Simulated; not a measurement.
Planning a run of the program on Ge3N4 (Fd-3m). The input:

```yaml
crystal:
  lattice:
    - [0.0, 4.15455, 4.15455]
    - [4.15455, 0.0, 4.15455]
    - [4.15455, 4.15455, 0.0]
  atoms:
    - { symbol: Ge, position: [0.625, 0.625, 0.625] }
    - { symbol: Ge, position: [0.125, 0.625, 0.625] }
    - { symbol: Ge, position: [0.625, 0.625, 0.125] }
    - { symbol: Ge, position: [0.625, 0.125, 0.625] }
    - { symbol: Ge, position: [0.0, 0.0, 0.0] }
    - { symbol: Ge, position: [0.25, 0.25, 0.25] }
    - { symbol: "N", position: [0.3832, 0.3832, 0.3832] }
    - { symbol: "N", position: [0.3996, 0.8668, 0.8668] }
    - { symbol: "N", position: [0.3832, 0.3832, 0.8504] }
    - { symbol: "N", position: [0.8668, 0.3996, 0.8668] }
    - { symbol: "N", position: [0.8504, 0.3832, 0.3832] }
    - { symbol: "N", position: [0.8668, 0.8668, 0.8668] }
    - { symbol: "N", position: [0.3832, 0.8504, 0.3832] }
    - { symbol: "N", position: [0.8668, 0.8668, 0.3996] }
kpoints:
  mp_grid: { grid: [4, 4, 4] }
  band_path:
    path:
      - [0.0, 0.0, 0.0]
      - [0.5, 0.0, 0.5]
      - [0.625, 0.25, 0.625]
      - [0.375, 0.375, 0.75]
      - [0.5, 0.5, 0.5]
      - [0.5, 0.25, 0.75]
      - [0.3, 0.3, 0.6]
    npoints: 1
hamiltonian:
  xc: pbe0
  pseudopotentials: { kind: paw, paw: { folder: soft_1 } }
scf:
  occupations: { method: fixed }
  n_extra_bands: 8
output:
  eigenvalues: true
```

```sh
dft run input.yaml --threads 2 --pin off --max-ram 73728MiB --backend cuda --events-out ev --progress --plain --runs-dir out --devices 1 --max-vram 13GiB
```

**Question.** Estimate wall time and host memory on 1 × NVIDIA H100 80GB HBM3 (shared by 6 runs) with 2 threads of AMD EPYC 7R13 (Zen 3), shared host.

It took 59 s; on shared hardware allow 29 s to 2 min. Peak host memory was 1.6 GiB. The sizes that set the cost: 2741 plane waves a state, 8 irreducible k points and 16 SCF cycles.

Exact exchange couples every pair of k points and filled bands, so it costs far more than a semilocal run.

[Paths, hosts, dates, memory and timing lines, banners, echoed tables and standing remarks are left out of the program output.]

[Logs are printed without paths, hosts, clocks, repeated set-up lines and the standing remarks that a program may print on its own settings, such as how far it seeks lower states.]

[Runs of the session that timed out or met a known fault of the program may be left out.]

[Cells called generated may have been cut or substituted from an entry of the Crystallography Open Database or the Materials Project.]

[Hosts, paths, dates, database ids (printed as entryN), source tags and the programs' standing remarks are cut or masked in the printed files.]
